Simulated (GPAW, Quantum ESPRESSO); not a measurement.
# In K ELNES/XANES of InTe (Fm-3m) from DFT, part 2 of 4

Do two independent programs agree on the In K edge of InTe (Fm-3m)? The same cell and functional are run with XSpectra and with GPAW.

Quantum ESPRESSO 7.5 and GPAW 26.7.0; core-hole supercells, plane-wave PAW LDA.

So far. Step 2 (Ground state of the crystal (Quantum ESPRESSO)): The mesh shows no gap, so the system is treated as a metal and the core electron is put at the Fermi level (neutral cell). Step 3 (Spectrum without a core hole, In atom 2 (Quantum …): Main maxima below 30 eV (height): 6.0 eV (1.12) and 27.3 eV (1.21). A K edge sees empty p states on the absorber.

### Step 5. The atom with a core hole (Quantum ESPRESSO)

Level of this step: all-electron atom with a core hole and its PAW potential, LDA, scalar-relativistic (Quantum ESPRESSO).

The frozen core must hold the hole, so the absorber gets a data set of its own.

In.lda-dn-kjpaw-1sch.ld1.in reads:

```
&input
   title='In', zed=49., rel=1, iswitch=3, dft='PZ',
   config='1s1 2s2 2p6 3s2 3p6 3d10 4s2 4p6 5s2 5p2 4d10'
/
&inputp
   file_pseudopw='In.lda-dn-kjpaw-1sch.UPF', author='',
   lpaw=.true.,
   pseudotype=3,
   lloc=-1,
   rcloc=1.9,
   which_augfun='PSQ',
   rmatch_augfun_nc=.true.,
   nlcc=.true.,
   new_core_ps=.true.,
   rcore=1.2,
   tm=.true.,
   zval=14,
   lgipaw_reconstruction=.true., use_paw_as_gipaw=.true.
/
6
5S  1  0  2.00  0.00  1.80  2.00  0.0
5S  1  0  0.00  3.00  1.80  2.00  0.0
5P  2  1  2.00  0.00  1.90  2.50  0.0
5P  2  1  0.00  6.00  1.90  2.50  0.0
4D  3  2  10.00  0.00  1.40  1.70  0.0
4D  3  2  0.00  5.00  1.40  1.70  0.0
```

The run is started by

```sh
ld1.x < In.lda-dn-kjpaw-1sch.ld1.in > In.lda-dn-kjpaw-1sch.ld1.out
```

The program printed:

```text
     [... banner and references ...]
PAW data will be used for GIPAW calculation
     --------------------------- All-electron run ----------------------------

     In
     scalar relativistic calculation

     atomic number is 49.00
     dft =PZ   lsd =0 sic =0 latt =0  beta=0.20 tr2=1.0E-14
     Exchange-correlation= PZ
                           (   1   1   0   0   0   0   0)
     mesh =1241 r(mesh) = 100.30140 a.u. xmin = -7.00 dx = 0.01250
     1 Ry =  13.60569312 eV, c = 137.03599908

     n l     nl                  e(Ry)          e(Ha)          e(eV)
     1 0     1S 1( 1.00)     -2084.6193     -1042.3097    -28362.6907
     2 0     2S 1( 2.00)      -317.4475      -158.7237     -4319.0931
     2 1     2P 1( 6.00)      -288.3045      -144.1523     -3922.5831
[...]
3 2     3D 1(10.00)       -34.9086       -17.4543      -474.9561
[...]
4 2     4D 1(10.00)        -1.9202        -0.9601       -26.1251

     final scf error:  8.8E-15 reached in  46 iterations

     Etot =   -9693.024261 Ry,   -4846.512130 Ha, -131880.313523 eV

     Ekin =   10032.234067 Ry,    5016.117034 Ha,  136495.498058 eV
     Encl =  -23921.665279 Ry,  -11960.832640 Ha, -325470.836777 eV
     Eh   =    4475.232259 Ry,    2237.616130 Ha,   60888.636773 eV
     Exc  =    -278.825308 Ry,    -139.412654 Ha,   -3793.611577 eV

     normalization and overlap integrals

     s(1S/1S) =  1.000000  <r> =   0.0295  <r2> =    0.0012  r(max) =   0.0192
     s(1S/2S) = -0.012882
     s(1S/3S) = -0.005388
     s(1S/4S) = -0.002409
[...]
s(2S/2S) =  1.000000  <r> =   0.1268  <r2> =    0.0189  r(max) =   0.1076
[...]
s(2P/2P) =  1.000000  <r> =   0.1099  <r2> =    0.0147  r(max) =   0.0849
[...]
Encl =  -23921.665279 Ry,  -11960.832640 Ha, -325470.836777 eV
     Eh   =    4475.232259 Ry,    2237.616130 Ha,   60888.636773 eV
     Exc  =    -278.825308 Ry,    -139.412654 Ha,   -3793.611577 eV

     normalization and overlap integrals

[...]
s(3S/5S) = -0.000299
[...]
s(3P/5P) = -0.000195
     s(3D/3D) =  1.000000  <r> =   0.3146  <r2> =    0.1175  r(max) =   0.2517
     s(3D/4D) = -0.000526
     s(4S/4S) =  1.000000  <r> =   0.8239  <r2> =    0.7687  r(max) =   0.7469
     s(4S/5S) = -0.000186
     s(4P/4P) =  1.000000  <r> =   0.8868  <r2> =    0.8996  r(max) =   0.7852
     s(4P/5P) = -0.000119
     s(5S/5S) =  1.000000  <r> =   2.4028  <r2> =    6.6024  r(max) =   2.0303
     s(5P/5P) =  1.000000  <r> =   3.2180  <r2> =   12.1293  r(max) =   2.5426
     s(4D/4D) =  1.000000  <r> =   1.0989  <r2> =    1.4388  r(max) =   0.8897

     ------------------------ End of All-electron run ------------------------

     ---------------------- Testing the pseudopotential ----------------------

     In
     scalar relativistic calculation

     atomic number is 49.00   valence charge is 14.00
     dft = SLA  PZ   NOGX NOGC   lsd =0 sic =0 latt =0  beta=0.20 tr2=1.0E-14
     mesh =1241 r(mesh) = 100.30140 xmin = -7.00 dx = 0.01250

     n l     nl             e AE (Ry)        e PS (Ry)    De AE-PS (Ry)
     1 0     5S   1( 2.00)       -0.78260       -0.78260        0.00000
     2 1     5P   1( 2.00)       -0.28622       -0.28622        0.00000
     3 2     4D   1(10.00)       -1.92016       -1.92016        0.00000

     eps = 5.8E-16  iter =  4

     Etot =   -9693.024261 Ry,   -4846.512130 Ha, -131880.313523 eV
     Etotps =  -391.239720 Ry,    -195.619860 Ha,   -5323.087568 eV

     Ekin =     258.038315 Ry,     129.019157 Ha,    3510.790127 eV
     Encl =    -491.358743 Ry,    -245.679371 Ha,   -6685.276270 eV
     Ehrt =     120.906007 Ry,      60.453004 Ha,    1645.010031 eV
     Ecxc =    -278.825299 Ry,    -139.412650 Ha,   -3793.611457 eV
     (Ecc =     -23.858542 Ry,     -11.929271 Ha,    -324.612007 eV)

     ---------------------- End of pseudopotential test ----------------------
```

The job ended after 0.81 s (1 MPI rank of Arm Neoverse V2, shared host; peak memory 0.13 GiB).

Removing the core electron and adding it to the valence shell costs the free atom 28025.9 eV.

### Step 6. Supercell with XCH, In atom 2 (Quantum ESPRESSO)

The holes are 6.2 Å apart. The excited electron is kept in the cell, where it fills the lowest empty states and screens the hole.

scf.in reads:

```
&control
   calculation='scf', prefix='x', pseudo_dir='../pp', outdir='tmp', tprnfor=.true.
/
&system
   ibrav=0, nat=8, ntyp=3, nbnd=48
   ecutwfc=41, ecutrho=240
   occupations='smearing', smearing='mv', degauss=0.015
/
&electrons
   conv_thr=8.0e-08, electron_maxstep=120
   mixing_beta=0.5
/
ATOMIC_SPECIES
Te 1.0 Te.lda-n-kjpaw.UPF
In0 1.0 In.lda-dn-kjpaw-1sch.UPF
In 1.0 In.lda-dn-kjpaw.UPF
CELL_PARAMETERS angstrom
  0.00000000 -6.16000000 0.00000000
  -6.16000000 0.00000000 0.00000000
  0.00000000 0.00000000 -6.16000000
ATOMIC_POSITIONS crystal
Te   0.50000000 0.50000000 0.50000000
Te   0.00000000 0.50000000 0.00000000
Te   0.50000000 0.00000000 0.00000000
Te   0.00000000 0.00000000 0.50000000
In0  0.00000000 0.00000000 0.00000000
In   0.50000000 0.00000000 0.50000000
In   0.00000000 0.50000000 0.50000000
In   0.50000000 0.50000000 0.00000000
K_POINTS automatic
4 4 4 0 0 0
```

The run is started by

```sh
OMP_NUM_THREADS=1 mpirun --oversubscribe --bind-to none -np 4 pw.x -nk 4 -in scf.in > scf.out
```

The program printed:

```text
     [... banner and references ...]
[banner, memory and clock lines left out]
using ibrav=0 with symmetry is DISCOURAGED, use correct ibrav instead

     G-vector sticks info

     bravais-lattice index     =            0
     lattice parameter (alat)  =      11.6407  a.u.
     unit-cell volume          =    1577.3887 (a.u.)^3
     number of atoms/cell      =            8
     number of atomic types    =            3
     number of electrons       =        77.00
     number of Kohn-Sham states=           48
     kinetic-energy cutoff     =      41.0000  Ry
     charge density cutoff     =     240.0000  Ry
     scf convergence threshold =      8.0E-08
     mixing beta               =       0.5000
     number of iterations used =            8  plain     mixing
     Exchange-correlation= SLA  PZ   NOGX NOGC
                           (   1   1   0   0   0   0   0)

     celldm(1)=  11.640713  celldm(2)=   0.000000  celldm(3)=   0.000000
     celldm(4)=   0.000000  celldm(5)=   0.000000  celldm(6)=   0.000000

     crystal axes: (cart. coord. in units of alat)
               a(1) = (   0.000000  -1.000000   0.000000 )
               a(2) = (  -1.000000   0.000000   0.000000 )
               a(3) = (   0.000000   0.000000  -1.000000 )

     reciprocal axes: (cart. coord. in units 2 pi/alat)
               b(1) = ( -0.000000 -1.000000 -0.000000 )
               b(2) = ( -1.000000 -0.000000 -0.000000 )
               b(3) = ( -0.000000 -0.000000 -1.000000 )

     PseudoPot. #1 for Te:     Pseudo is Projector augmented-wave + core cor, Zval =  6.0

     PseudoPot. #2 for In:     Pseudo is Projector augmented-wave + core cor, Zval = 14.0

[...]
Davidson diagonalization with overlap
     ethr =  2.71E-10,  avg # of iterations =  2.2

     End of self-consistent calculation

          k =-0.0000-0.0000-0.0000 (  6979 PWs)   bands (ev):

   -13.4963 -13.4963 -13.4721 -13.4721 -13.4721  -6.6954  -6.6163  -6.6163
    -6.4843  -6.4843  -6.4768  -6.4768  -6.4768  -6.4724  -6.4457  -6.4457
    -6.4457  -6.4219  -6.4219  -6.4219  -4.6623  -2.8760  -2.8760  -2.8419
     2.3080   2.7170   2.7170   2.7170   3.9609   3.9609   4.6226   4.6226
     4.6226   4.8439   4.8439   4.8439   5.4898   6.4227   6.4227   6.4227
    10.7601  10.7601  10.7601  12.8085  12.8085  12.8085  13.6015  13.6015

     [... bands of 9 further k-points ...]

     the Fermi energy is     8.1907 ev

!    total energy              =   -2997.79158576 Ry
     total all-electron energy =    -99264.755510 Ry
     estimated scf accuracy    <          8.6E-09 Ry
     smearing contrib. (-TS)   =      -0.00234872 Ry
     internal energy E=F+TS    =   -2997.78923704 Ry

     The total energy is F=E-TS. E is the sum of the following terms:
     one-electron contribution =    -199.47909154 Ry
     hartree contribution      =     159.09831575 Ry
     xc contribution           =    -250.97202678 Ry
     ewald contribution        =    -392.99145640 Ry
     one-center paw contrib.   =   -2313.44497807 Ry

     convergence has been achieved in   9 iterations

     Forces acting on atoms (cartesian axes, Ry/au):

     atom    1 type  1   force =    -0.00000000   -0.00000000   -0.00000000
     atom    2 type  1   force =    -0.00000000   -0.00000000   -0.00000000
     atom    3 type  1   force =    -0.00000000   -0.00000000   -0.00000000
[...]
atom    7 type  3   force =    -0.00000000   -0.00000000   -0.00000000
     atom    8 type  3   force =    -0.00000000   -0.00000000   -0.00000000

     Total force =     0.000000     Total SCF correction =     0.000000

     XML data file, charge density, pseudopotentials, collected wavefunctions
```

It took 24 s on 4 MPI ranks; peak memory 0.21 GiB; 94 s of CPU time.

Energy with the hole: -1350565.801 eV, cores included.

### Step 7. Spectrum with XCH, In atom 2 (Quantum ESPRESSO)

The Lanczos recursion gives the spectrum without computing empty bands; each polarisation needs a run of its own on the full k mesh. xe0 is set between filled and empty states, and states below it are cut, here at the Fermi level, which holds the excited electron. The file of filecore holds the core orbital, taken from the hole-free data set.

xspectra.in reads:

```
&input_xspectra
   calculation='xanes_dipole', edge='K'
   prefix='x', outdir='tmp', xiabs=2, xe0=8.1907
   xonly_plot=.false., x_save_file='xanes.sav'
   xniter=3000, xcheck_conv=20, xerror=0.005
   xcoordcrys=.false., xepsilon(1)=1, xepsilon(2)=0, xepsilon(3)=0
/
&plot
   xnepoint=61, xemin=-10, xemax=70, terminator=.true., cut_occ_states=.true.
   xgamma=3.96
/
&pseudos
   filecore='../In.wfc'
/
&cut_occ
   cut_desmooth=0.1, cut_stepl=0.05, cut_stepu=0.05, cut_ierror=1e-5
/
4 4 4 0 0 0
```

The run is started by

```sh
OMP_NUM_THREADS=1 mpirun --oversubscribe --bind-to none -np 4 xspectra.x -nk 4 -in xspectra.in > xspectra.out
```

The program printed:

```text
     [... banner and references ...]
Reading input_file

     calculation: xanes_dipole

     xepsilon  [cartesian coordinates]:   1.000000   0.000000   0.000000

     xonly_plot: FALSE
        => complete calculation: Lanczos + spectrum plot

     filecore (core-wavefunction file): ../In.wfc

     main plot parameters:
        cut_occ_states: TRUE
        gamma_mode:  constant
        -> using xgamma [eV]:  3.96
        xemin [eV]: -10.00
        xemax [eV]:  70.00
        xnepoint:   61
        xe0 [eV]:   8.190700 (energy zero read in input file)

     WARNING: variable ef_r is obsolete

                      Reading SCF save directory: x.save

     tmp/x.save/

     Exchange-correlation= PZ
                           (   1   1   0   0   0   0   0)

     G-vector sticks info

                           Getting the Fermi energy

     From SCF save directory:
        ehomo [eV]:    8.5283 (highest occupied level)
        elumo [eV]:    8.8526 (lowest occupied level)
        ef    [eV]:    8.5283

     -> ef (in eV) will be written in x_save_file

                           Energy zero of the spectrum

     -> ef will NOT be used as energy zero of the spectrum
       (because xe0 read in input file)

     G-vector sticks info

     bravais-lattice index     =            0
     lattice parameter (alat)  =      11.6407  a.u.
     unit-cell volume          =    1577.3887 (a.u.)^3
     number of atoms/cell      =            8
     number of atomic types    =            3
     number of electrons       =        77.00
     number of Kohn-Sham states=           48
     kinetic-energy cutoff     =      41.0000  Ry
     charge density cutoff     =     240.0000  Ry
     Exchange-correlation= PZ
                           (   1   1   0   0   0   0   0)

     celldm(1)=  11.640713  celldm(2)=   0.000000  celldm(3)=   0.000000
     celldm(4)=   0.000000  celldm(5)=   0.000000  celldm(6)=   0.000000

     crystal axes: (cart. coord. in units of alat)
               a(1) = (   0.000000  -1.000000   0.000000 )
               a(2) = (  -1.000000   0.000000   0.000000 )
               a(3) = (   0.000000   0.000000  -1.000000 )

     reciprocal axes: (cart. coord. in units 2 pi/alat)
               b(1) = ( -0.000000 -1.000000 -0.000000 )
               b(2) = ( -1.000000 -0.000000 -0.000000 )
               b(3) = ( -0.000000 -0.000000 -1.000000 )

     PseudoPot. #1 for Te:     Pseudo is Projector augmented-wave + core cor, Zval =  6.0

     PseudoPot. #2 for In:     Pseudo is Projector augmented-wave + core cor, Zval = 14.0

     PseudoPot. #3 for In:     Pseudo is Projector augmented-wave + core cor, Zval = 13.0

     atomic species   valence    mass     pseudopotential
     Te                6.00     1.00000     Te( 1.00)
     In0              14.00     1.00000     In( 1.00)
     In               13.00     1.00000     In( 1.00)

     48 Sym. Ops., with inversion, found

   Cartesian axes

     site n.     atom                  positions (alat units)
         1        Te     tau(   1) = (  -0.5000000  -0.5000000  -0.5000000  )
         2        Te     tau(   2) = (  -0.5000000   0.0000000   0.0000000  )
         3        Te     tau(   3) = (   0.0000000  -0.5000000   0.0000000  )
         4        Te     tau(   4) = (   0.0000000   0.0000000  -0.5000000  )
         5        In0    tau(   5) = (   0.0000000   0.0000000   0.0000000  )
         6        In     tau(   6) = (   0.0000000  -0.5000000  -0.5000000  )
         7        In     tau(   7) = (  -0.5000000   0.0000000  -0.5000000  )
         8        In     tau(   8) = (  -0.5000000  -0.5000000   0.0000000  )

     number of k points=    64  Marzari-Vanderbilt smearing, width (Ry)=  0.0150
                       cart. coord. in units 2pi/alat
        k(    1) = (  -0.0000000  -0.0000000  -0.0000000), wk =   0.0312500
        k(    2) = (  -0.0000000  -0.0000000  -0.2500000), wk =   0.0312500
        k(    3) = (  -0.0000000  -0.0000000  -0.5000000), wk =   0.0312500
        k(    4) = (  -0.0000000  -0.0000000  -0.7500000), wk =   0.0312500
        k(    5) = (  -0.2500000  -0.0000000  -0.0000000), wk =   0.0312500
[...]
k(   62) = (  -0.7500000  -0.7500000  -0.2500000), wk =   0.0312500
        k(   63) = (  -0.7500000  -0.7500000  -0.5000000), wk =   0.0312500
        k(   64) = (  -0.7500000  -0.7500000  -0.7500000), wk =   0.0312500

     Dense  grid:    98985 G-vectors     FFT dimensions: (  60,  60,  60)

     Smooth grid:    55803 G-vectors     FFT dimensions: (  48,  48,  48)

     The potential is recalculated from file :
     tmp/x.save/charge-density

     Starting wfcs are   52 atomic wfcs
     Checking if some PAW data can be deallocated...

               Reading core wavefunction file for the absorbing atom

     ../In.wfc successfully read

                              Attributing the PAW radii
                     for the absorbing atom [units: Bohr radius]

        PAW proj 1: r_paw(l= 0)= 3.00  (1.5*r_cut)
        PAW proj 2: r_paw(l= 0)= 3.00  (1.5*r_cut)
        PAW proj 3: r_paw(l= 1)= 3.75  (1.5*r_cut)
        PAW proj 4: r_paw(l= 1)= 3.75  (1.5*r_cut)
        PAW proj 5: r_paw(l= 2)= 2.55  (1.5*r_cut)
        PAW proj 6: r_paw(l= 2)= 2.55  (1.5*r_cut)

        NB: The calculation will not necessary use all these r_paw values.
            - For a edge in the electric-dipole approximation,
              only the r_paw(l=1) values are used.
            - For a K edge in the electric-quadrupole approximation,
              only the r_paw(l=2) values are used.

            - For a L2 or L3 edge in the electric-quadrupole approximation,

              all projectors (s, p and d) are used.

                          Starting XANES calculation
                     in the electric dipole approximation

     Method of calculation based on the Lanczos recursion algorithm
        - STEP 1: Construction of a kpoint-dependent Lanczos basis,
          in which the Hamiltonian is tridiagonal (each 'iter'
          corresponds to the calculation of one more Lanczos vector)
        - STEP 2: Calculation of the cross-section as a continued fraction
          averaged over the k-points.

     ... Begin STEP 1 ...

        Radial transition matrix element(s) used in the calculation of the
        initial vector of the Lanczos basis (|tilde{phi}_abs> normalized)
        | For PAW proj. (l=1) #1: radial matrix element =   0.001086855
        | For PAW proj. (l=1) #2: radial matrix element =   0.001539372

NB: the    16 k-point are not all listed below because npool=  4
        |-------------------------------------------------------------
        ! k-point #     1:  (-0.0000, -0.0000, -0.0000),  0.0312,   1
        |-------------------------------------------------------------
 okvan= T
        |   Norm of the initial Lanczos vector: 0.18409553E-02
        |   Estimated error at iter     20:   1.09539686
        |   Estimated error at iter     40:   0.05059927
        |   Estimated error at iter     60:   0.01793975
        |   Estimated error at iter     80:   0.00684119
        !   => CONVERGED at iter    100 with error=  0.00213450
        |-------------------------------------------------------------
        ! k-point #     2:  (-0.0000, -0.0000, -0.2500),  0.0312,   1
        |-------------------------------------------------------------
 okvan= T
        |   Norm of the initial Lanczos vector: 0.18409554E-02
        |   Estimated error at iter     20:   1.09515778
        |   Estimated error at iter     40:   0.02297911
        |   Estimated error at iter     60:   0.01596936
        !   => CONVERGED at iter     80 with error=  0.00245186
        |-------------------------------------------------------------
     [... 13 further k-points ...]
        ! k-point #    16:  (-0.7500, -0.0000, -0.7500),  0.0312,   1
        |-------------------------------------------------------------
 okvan= T
        |   Norm of the initial Lanczos vector: 0.18409555E-02
        |   Estimated error at iter     20:   1.09584771
        |   Estimated error at iter     40:   0.03545780
        |   Estimated error at iter     60:   0.00808406
        !   => CONVERGED at iter     80 with error=  0.00304045

     Results of STEP 1 successfully written in x_save_file
     x_save_file name:
     ->  xanes.sav
     x_save_file version:  2

     ... End STEP 1 ...

     ... Begin STEP 2 ...

     The spectrum is calculated using the following parameters:
        xe0 [eV]:    8.1907
        the occupied states are elimintate from the spectrum
        xemin [eV]: -10.00
        xemax [eV]:  70.00
        xnepoint:   61
        constant broadening parameter [eV]:    3.960
        Core level energy [eV]: -0.2794E+05
         (from electron binding energy of neutral atoms in X-ray data booklet)

     Cross-section successfully written in xanes.dat

     ... End STEP 2 ...

                                END JOB XSpectra
```

Wall time 12 s (4 MPI ranks); peak memory 0.15 GiB.

The In K spectrum, In atom 2, excited-electron core hole (neutral cell) (energy from the energy zero of the input (xe0, at the border of filled and empty states); intensity scaled to a mean of 1 over the first 20 eV; the points at xe0, where the cut of filled states can leave a spike, are interpolated):

| E (eV) | intensity |
| --- | --- |
| -2.0 | 0.61 |
| -1.5 | 0.68 |
| -1.0 | 0.74 |
| -0.5 | 0.80 |
| 0.0 | 0.87 |
| 0.5 | 0.93 |
| 1.0 | 1.00 |
| 1.5 | 1.06 |
| 2.0 | 1.13 |
| 2.5 | 1.16 |
| 3.0 | 1.19 |
| 3.5 | 1.22 |
| 4.0 | 1.21 |
| 4.5 | 1.21 |
| 5.0 | 1.20 |
| 5.5 | 1.17 |
| 6.0 | 1.15 |
| 6.5 | 1.12 |
| 7.0 | 1.08 |
| 7.5 | 1.05 |
| 8.0 | 1.03 |
| 8.5 | 1.00 |
| 9.0 | 0.98 |
| 9.5 | 0.97 |
| 10.0 | 0.96 |
| 10.5 | 0.95 |
| 11.0 | 0.94 |
| 11.5 | 0.93 |
| 12.0 | 0.92 |
| 12.5 | 0.91 |
| 13.0 | 0.91 |
| 13.5 | 0.90 |
| 14.0 | 0.90 |
| 14.5 | 0.90 |
| 15.0 | 0.90 |
| 15.5 | 0.90 |
| 16.0 | 0.90 |
| 16.5 | 0.90 |
| 17.0 | 0.90 |
| 17.5 | 0.90 |
| 18.0 | 0.89 |
| 18.5 | 0.90 |
| 19.0 | 0.90 |
| 19.5 | 0.91 |
| 20.0 | 0.91 |
| 20.5 | 0.92 |
| 21.0 | 0.93 |
| 21.5 | 0.95 |
| 22.0 | 0.96 |
| 22.5 | 0.97 |
| 23.0 | 0.98 |
| 23.5 | 0.99 |
| 24.0 | 0.99 |
| 24.5 | 1.00 |
| 25.0 | 1.00 |
| 25.5 | 1.00 |
| 26.0 | 1.00 |
| 26.5 | 0.99 |
| 27.0 | 0.98 |
| 27.5 | 0.97 |
| 28.0 | 0.96 |
| 28.5 | 0.94 |
| 29.0 | 0.93 |
| 29.5 | 0.92 |
| 30.0 | 0.91 |
| 30.5 | 0.90 |
| 31.0 | 0.89 |
| 31.5 | 0.88 |
| 32.0 | 0.87 |

Main maxima below 30 eV (height): 3.3 eV (1.22) and 24.7 eV (1.00). 

[end of part 2 of 4]

[Banner, clock and machine lines of the logs are left out without a mark of their own.]

[Logs are printed without paths, hosts, clocks, repeated set-up lines and the standing remarks that a program may print on its own settings, such as how far it seeks lower states.]

[Hosts, paths, dates, database ids (printed as entryN), source tags and the programs' standing remarks are cut or masked in the printed files.]

[Lists of maxima count a maximum above −3 eV only where it reaches 4 % of the highest in the window and stands out from its surroundings by 2 % of it (1.5 % where it reaches 55 %); shoulders and weaker maxima are passed over, and of the rest the first, up to two pre-edge ones and the few strongest are named.]
